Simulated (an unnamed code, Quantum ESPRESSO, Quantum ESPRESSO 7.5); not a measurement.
# The work function of Ru(0001), 6 layers, level by level

How much energy does it take to lift an electron out of Ru(0001), 6 layers, and how far do the settings matter?

Calculated with Quantum ESPRESSO 7.5; plane-wave DFT, PBE, GBRV ultrasoft pseudopotentials (cross-check by the unnamed code with PAW datasets).

**What experiment says.**

“Anisotropic work function of elemental crystals” (2019, arxiv:1902.07811) quotes from earlier work for Ru (polycrystalline sample, no single face): work function, loosely compared (polycrystalline sample, no single face) 4.7 eV.

### 1. Set-up

The cell holds 6 atoms: 6 Ru. Cell: a = 2.700 Å, b = 2.700 Å, c = 26.692 Å, α = 90.0°, β = 90.0°, γ = 60.0°. It derives from Ru. Vacuum lies along c.

### 2. Relaxing the ions

The free layers are relaxed; atoms flagged 0 0 0 stay at their bulk places.

File relax.in:

```
&control
  prefix = 'relax'
  outdir = './out'
  pseudo_dir = './pseudo'
  nstep = 40
  forc_conv_thr = 0.001
  calculation = 'relax'
/
&system
  ibrav = 0
  nat = 6
  ntyp = 1
  ecutwfc = 40
  ecutrho = 200
  occupations = 'smearing'
  smearing = 'mv'
  degauss = 0.02
/
&electrons
  conv_thr = 1e-07
  mixing_beta = 0.4
  electron_maxstep = 120
  mixing_mode = 'local-TF'
/
&ions
/
ATOMIC_SPECIES
  Ru  101.0700  ru_pbe_v1.2.uspp.F.UPF
CELL_PARAMETERS angstrom
  2.70000000000000 0.00000000000000 0.00000000000000
  1.35000000000000 2.33826859021798 0.00000000000000
  0.00000000000000 0.00000000000000 26.69200000000000
ATOMIC_POSITIONS crystal
  Ru  0.666666666700 0.666666666700 0.299715270493
  Ru  0.000000000000 0.000000000000 0.379829162296
  Ru  0.666666666700 0.666666666700 0.459943054099 0 0 0
  Ru  0.000000000000 0.000000000000 0.540056945901 0 0 0
  Ru  0.666666666700 0.666666666700 0.620170837704
  Ru  0.000000000000 0.000000000000 0.700284729507
K_POINTS automatic
  12 12 1 0 0 0
```

Command:

```console
OMP_NUM_THREADS=1 mpirun -n 4 pw.x -nk 4 -in relax.in > relax.out
```

What it wrote:

```text
Program PWSCF v.7.5 starts
[citation notice left out]

     Parallel version (MPI & OpenMP), running on       4 processor cores
     Number of MPI processes:                 4
     Threads/MPI process:                     1

     MPI processes distributed on     1 nodes
[...]
Current dimensions of program PWSCF are:
     Max number of different atomic species (ntypx) = 10
     Max number of k-points (npk) =  40000
     Max angular momentum in pseudopotentials (lmaxx) =  4
     Message from routine setup:
     using ibrav=0 with symmetry is DISCOURAGED, use correct ibrav instead

     K-points division:     npool     =       4
     Subspace diagonalization in iterative solution of the eigenvalue problem:
     a serial algorithm will be used

     G-vector sticks info
     --------------------
     sticks:   dense  smooth     PW     G-vecs:    dense   smooth      PW
     Sum         361     295     91                54491    38849    7287

     Using Slab Decomposition

     bravais-lattice index     =            0
     lattice parameter (alat)  =       5.1023  a.u.
     unit-cell volume          =    1137.1975 (a.u.)^3
     number of atoms/cell      =            6
     number of atomic types    =            1
     number of electrons       =        96.00
     number of Kohn-Sham states=           58
     kinetic-energy cutoff     =      40.0000  Ry
     charge density cutoff     =     200.0000  Ry
     scf convergence threshold =      1.0E-07
     mixing beta               =       0.4000
     number of iterations used =            8  local-TF  mixing
     energy convergence thresh.=      1.0E-04
     force convergence thresh. =      1.0E-03
     Exchange-correlation= SLA  PW   PBE  PBE
                           (   1   4   3   4   0   0   0)
     nstep                     =           40

     celldm(1)=   5.102261  celldm(2)=   0.000000  celldm(3)=   0.000000
     celldm(4)=   0.000000  celldm(5)=   0.000000  celldm(6)=   0.000000

     crystal axes: (cart. coord. in units of alat)
               a(1) = (   1.000000   0.000000   0.000000 )
               a(2) = (   0.500000   0.866025   0.000000 )
               a(3) = (   0.000000   0.000000   9.885926 )

     reciprocal axes: (cart. coord. in units 2 pi/alat)
               b(1) = (  1.000000 -0.577350  0.000000 )
               b(2) = (  0.000000  1.154701  0.000000 )
               b(3) = (  0.000000  0.000000  0.101154 )

     PseudoPot. # 1 for Ru read from file:
     ./pseudo/ru_pbe_v1.2.uspp.F.UPF
     Pseudo is Ultrasoft + core correction, Zval = 16.0
     Generated by new atomic code, or converted to UPF format
     Using radial grid of  967 points,  6 beta functions with:
                l(1) =   0
                l(2) =   0
                l(3) =   1
                l(4) =   1
                l(5) =   2
                l(6) =   2
     Q(r) pseudized with  8 coefficients,  rinner =    1.300   1.300   1.300
                                                       1.300   1.300

     atomic species   valence    mass     pseudopotential
     Ru               16.00   101.07000     Ru( 1.00)

     12 Sym. Ops., with inversion, found ( 6 have fractional translation)

   Cartesian axes

     site n.     atom                  positions (alat units)
         1        Ru     tau(   1) = (   1.0000000   0.5773503   2.9629630  )
         2        Ru     tau(   2) = (   0.0000000   0.0000000   3.7549630  )
         3        Ru     tau(   3) = (   1.0000000   0.5773503   4.5469630  )
         4        Ru     tau(   4) = (   0.0000000   0.0000000   5.3389630  )
         5        Ru     tau(   5) = (   1.0000000   0.5773503   6.1309630  )
         6        Ru     tau(   6) = (   0.0000000   0.0000000   6.9229630  )

     number of k points=    19  Marzari-Vanderbilt smearing, width (Ry)=  0.0200
                       cart. coord. in units 2pi/alat
        k(    1) = (   0.0000000   0.0000000   0.0000000), wk =   0.0138889
        k(    2) = (   0.0000000   0.0962250   0.0000000), wk =   0.0833333
        k(    3) = (   0.0000000   0.1924501   0.0000000), wk =   0.0833333
        k(    4) = (   0.0000000   0.2886751   0.0000000), wk =   0.0833333
        k(    5) = (   0.0000000   0.3849002   0.0000000), wk =   0.0833333
        k(    6) = (   0.0000000   0.4811252   0.0000000), wk =   0.0833333
        k(    7) = (   0.0000000  -0.5773503   0.0000000), wk =   0.0416667
        k(    8) = (   0.0833333   0.1443376   0.0000000), wk =   0.0833333
        k(    9) = (   0.0833333   0.2405626   0.0000000), wk =   0.1666667
        k(   10) = (   0.0833333   0.3367877   0.0000000), wk =   0.1666667
[...]
k(   19) = (   0.3333333  -0.5773503   0.0000000), wk =   0.0277778

     Dense  grid:    54491 G-vectors     FFT dimensions: (  24,  24, 240)

     Smooth grid:    38849 G-vectors     FFT dimensions: (  24,  24, 216)

     Estimated max dynamical RAM per process >     109.39 MB

     Estimated total dynamical RAM >     397.67 MB

     Initial potential from superposition of free atoms

     starting charge      89.9999, renormalised to      96.0000

     negative rho (up, down):  4.887E-01 0.000E+00
     Starting wfcs are   78 randomized atomic wfcs

     total cpu time spent up to now is        1.4 secs

     per-process dynamical memory:    61.6 Mb

     Self-consistent Calculation

     iteration #  1     ecut=    40.00 Ry     beta= 0.40
     Davidson diagonalization with overlap
     ethr =  1.00E-02,  avg # of iterations =  2.9

     negative rho (up, down):  4.707E-01 0.000E+00

     total cpu time spent up to now is        4.4 secs

     total energy              =   -1166.15174531 Ry
     estimated scf accuracy    <      10.99808852 Ry

     iteration #  2     ecut=    40.00 Ry     beta= 0.40
[...]
negative rho (up, down):  4.701E-01 0.000E+00

[...]
total energy              =   -1164.73691120 Ry
     estimated scf accuracy    <       3.61142258 Ry

     iteration #  3     ecut=    40.00 Ry     beta= 0.40
[...]
negative rho (up, down):  4.814E-01 0.000E+00

[...]
total energy              =   -1165.39498367 Ry
     estimated scf accuracy    <       0.01603248 Ry

     iteration #  4     ecut=    40.00 Ry     beta= 0.40
[...]
negative rho (up, down):  4.920E-01 0.000E+00

[...]
total energy              =   -1165.40002986 Ry
     estimated scf accuracy    <       0.00938649 Ry

     iteration #  5     ecut=    40.00 Ry     beta= 0.40
[...]
total cpu time spent up to now is       38.9 secs

     per-process dynamical memory:    67.8 Mb

     Self-consistent Calculation

     iteration #  1     ecut=    40.00 Ry     beta= 0.40
     Davidson diagonalization with overlap
     ethr =  1.00E-06,  avg # of iterations =  7.6

     negative rho (up, down):  4.790E-01 0.000E+00

     total cpu time spent up to now is       44.9 secs

     total energy              =   -1165.39870611 Ry
     estimated scf accuracy    <       0.09712714 Ry

[...]
iteration # 11     ecut=    40.00 Ry     beta= 0.40
[...]
negative rho (up, down):  4.791E-01 0.000E+00

[...]
End of self-consistent calculation

[...]
the Fermi energy is     8.9436 ev

!    total energy              =   -1165.40045617 Ry
     estimated scf accuracy    <       0.00000001 Ry
     smearing contrib. (-TS)   =      -0.00002737 Ry
     internal energy E=F+TS    =   -1165.40042879 Ry

     The total energy is F=E-TS. E is the sum of the following terms:
     one-electron contribution =  -12046.24017578 Ry
     hartree contribution      =    6042.53172905 Ry
     xc contribution           =    -155.48210717 Ry
     ewald contribution        =    4993.79012511 Ry

     convergence has been achieved in  11 iterations

     negative rho (up, down):  4.791E-01 0.000E+00

     Forces acting on atoms (cartesian axes, Ry/au):

     atom    1 type  1   force =     0.00000000    0.00000000    0.01510919
     atom    2 type  1   force =     0.00000000    0.00000000   -0.01427520
     atom    3 type  1   force =     0.00000000    0.00000000   -0.01652833
     atom    4 type  1   force =     0.00000000   -0.00000000    0.01652833
     atom    5 type  1   force =     0.00000000    0.00000000    0.01427520
     atom    6 type  1   force =     0.00000000   -0.00000000   -0.01510919

     Total force =     0.029396     Total SCF correction =     0.000478
     Energy error            =      2.1E-03 Ry
     Gradient error          =      1.5E-02 Ry/Bohr

     number of scf cycles    =   2
     number of bfgs steps    =   1

     energy             old  =   -1165.3983877971 Ry
     energy             new  =   -1165.4004561651 Ry

     CASE: energy            _new < energy            _old

     new trust radius        =       0.0298587515 bohr
     new conv_thr            =       0.0000000151 Ry

ATOMIC_POSITIONS (crystal)
Ru               0.6666666667        0.6666666667        0.3007839183
Ru               0.0000000000        0.0000000000        0.3787306973
Ru               0.6666666667        0.6666666667        0.4599430541    0   0   0
Ru               0.0000000000        0.0000000000        0.5400569459    0   0   0
Ru               0.6666666667        0.6666666667        0.6212693027
Ru               0.0000000000       -0.0000000000        0.6992160817

[...]
NEW-OLD atomic charge density approx. for the potential

     negative rho (up, down):  4.740E-01 0.000E+00

     total cpu time spent up to now is       70.6 secs

     per-process dynamical memory:    67.8 Mb

     Self-consistent Calculation

     iteration #  1     ecut=    40.00 Ry     beta= 0.40
     Davidson diagonalization with overlap
     ethr =  1.00E-06,  avg # of iterations =  7.6

     negative rho (up, down):  4.740E-01 0.000E+00

     total cpu time spent up to now is       76.8 secs

     total energy              =   -1165.39997797 Ry
     estimated scf accuracy    <       0.07405471 Ry

[...]
iteration # 12     ecut=    40.00 Ry     beta= 0.40
[...]
negative rho (up, down):  4.741E-01 0.000E+00

[...]
End of self-consistent calculation

[...]
the Fermi energy is     8.9626 ev

!    total energy              =   -1165.40141476 Ry
     estimated scf accuracy    <          5.9E-09 Ry
     smearing contrib. (-TS)   =      -0.00042595 Ry
     internal energy E=F+TS    =   -1165.40098880 Ry

     The total energy is F=E-TS. E is the sum of the following terms:
     one-electron contribution =  -12065.46527055 Ry
     hartree contribution      =    6052.16225357 Ry
     xc contribution           =    -155.50413267 Ry
     ewald contribution        =    5003.40616084 Ry

     convergence has been achieved in  12 iterations

     negative rho (up, down):  4.741E-01 0.000E+00

     Forces acting on atoms (cartesian axes, Ry/au):

     atom    1 type  1   force =     0.00000000    0.00000000    0.00376009
     atom    2 type  1   force =     0.00000000    0.00000000    0.00065395
     atom    3 type  1   force =     0.00000000    0.00000000   -0.01883502
     atom    4 type  1   force =     0.00000000    0.00000000    0.01883502
     atom    5 type  1   force =     0.00000000    0.00000000   -0.00065395
     atom    6 type  1   force =     0.00000000    0.00000000   -0.00376009

     Total force =     0.005397     Total SCF correction =     0.000759
     SCF correction compared to forces is large: reduce conv_thr to get better values
     Energy error            =      9.6E-04 Ry
     Gradient error          =      3.8E-03 Ry/Bohr

     number of scf cycles    =   3
     number of bfgs steps    =   2

     energy             old  =   -1165.4004561651 Ry
     energy             new  =   -1165.4014147559 Ry

     CASE: energy            _new < energy            _old

     new trust radius        =       0.0064229753 bohr
     new conv_thr            =       0.0000000038 Ry

ATOMIC_POSITIONS (crystal)
Ru               0.6666666667        0.6666666667        0.3009112558
Ru               0.0000000000        0.0000000000        0.3787029507
Ru               0.6666666667        0.6666666667        0.4599430541    0   0   0
Ru               0.0000000000        0.0000000000        0.5400569459    0   0   0
Ru               0.6666666667        0.6666666667        0.6212970493
Ru               0.0000000000       -0.0000000000        0.6990887442

[...]
NEW-OLD atomic charge density approx. for the potential

     negative rho (up, down):  4.725E-01 0.000E+00

     total cpu time spent up to now is      105.4 secs

     per-process dynamical memory:    67.8 Mb

[...]
!    total energy              =   -1165.40144877 Ry
[...]
Total force =     0.004570     Total SCF correction =     0.000441
[...]
number of bfgs steps    =   3
[...]
energy             new  =   -1165.4014487740 Ry
[...]
new trust radius        =       0.0100071751 bohr
[...]
!    total energy              =   -1165.40148951 Ry
[...]
Total force =     0.004862     Total SCF correction =     0.000149
[...]
number of bfgs steps    =   4
[...]
energy             new  =   -1165.4014895112 Ry
[...]
new trust radius        =       0.0120187065 bohr
[...]
!    total energy              =   -1165.40153889 Ry
[...]
Total force =     0.004220     Total SCF correction =     0.000077
[...]
number of bfgs steps    =   5
[...]
energy             new  =   -1165.4015388892 Ry
[...]
new trust radius        =       0.0109694005 bohr
[...]
Self-consistent Calculation

     iteration #  1     ecut=    40.00 Ry     beta= 0.40
     Davidson diagonalization with overlap
     ethr =  1.00E-06,  avg # of iterations =  6.9

     negative rho (up, down):  4.714E-01 0.000E+00

     total cpu time spent up to now is      209.4 secs

     total energy              =   -1165.39836549 Ry
     estimated scf accuracy    <       0.20127425 Ry

[...]
iteration #  9     ecut=    40.00 Ry     beta= 0.40
[...]
negative rho (up, down):  4.714E-01 0.000E+00
[key lines of the parts left out:]
total energy              =   -1165.40156456 Ry
the Fermi energy is     8.9674 ev
convergence has been achieved in  13 iterations
```

Wall time 4 min (4 MPI ranks of Arm Neoverse V2, shared host); peak memory 0.55 GiB.

Step by step:

```csv
step,energy less that of the first step (eV),largest force (eV/Å)
1,0.0000,0.6979
2,-0.0281,0.3885
3,-0.0412,0.0967
4,-0.0416,0.0603
5,-0.0422,0.0878
6,-0.0429,0.0748
7,-0.0433,0.0246
```

The atoms that moved most (Å):

```csv
atom,dx,dy,dz,length
Ru1,0.000,0.000,0.049,0.049
Ru6,0.000,0.000,-0.049,0.049
Ru5,0.000,0.000,0.019,0.019
Ru2,0.000,0.000,-0.019,0.019
```

Final coordinates:

```cif
data_structure
_symmetry_space_group_name_H-M 'P 1'
_symmetry_Int_Tables_number 1
_cell_length_a 2.7000
_cell_length_b 2.7000
_cell_length_c 26.6920
_cell_angle_alpha 90.000
_cell_angle_beta 90.000
_cell_angle_gamma 60.000
_cell_volume 168.52
loop_
_atom_site_label
_atom_site_type_symbol
_atom_site_fract_x
_atom_site_fract_y
_atom_site_fract_z
_atom_site_occupancy
Ru1 Ru 0.66667 0.66667 0.30154 1
Ru2 Ru 0.00000 0.00000 0.37914 1
Ru3 Ru 0.66667 0.66667 0.45994 1
Ru4 Ru 0.00000 0.00000 0.54006 1
Ru5 Ru 0.66667 0.66667 0.62086 1
Ru6 Ru 0.00000 0.00000 0.69846 1
```

The relaxation lowers the energy by 7 meV an atom. On the free atoms the largest force ends at 0.025 eV/Å.

Read from the output:

| Item | Value |
| --- | --- |
| free energy | -15856.0961 eV |
| Fermi energy | 8.966 eV |

The program's own clock; routines nest. Time by routine:

```csv
routine,wall time (s),calls
PWSCF,240.3,1
electrons,235.8,7
c_bands,178.7,86
cegterg,170,430
h_psi,110.9,1804
fftw,97.88,144176
vloc_psi,89.22,1804
sum_band,28.59,86
mix_rho,20.53,86
calbec,15.91,2374
ffts,13.49,9774
h_psi:calbec,10.34,1804
add_vuspsi,10.32,1804
s_psi,10.27,1804
```

(Part 1 of 6 ends here.)

[Logs are printed without paths, hosts, clocks, repeated set-up lines and the standing remarks that a program may print on its own settings, such as how far it seeks lower states.]

[Hosts, paths, dates, database ids (printed as entryN), source tags and the programs' standing remarks are cut or masked in the printed files.]

[Maps of the electrostatic potential energy from the unnamed code leave out the sawtooth potential of an applied field or a dipole correction, so their vacuum need not be flat; planar profiles and work functions include it.]
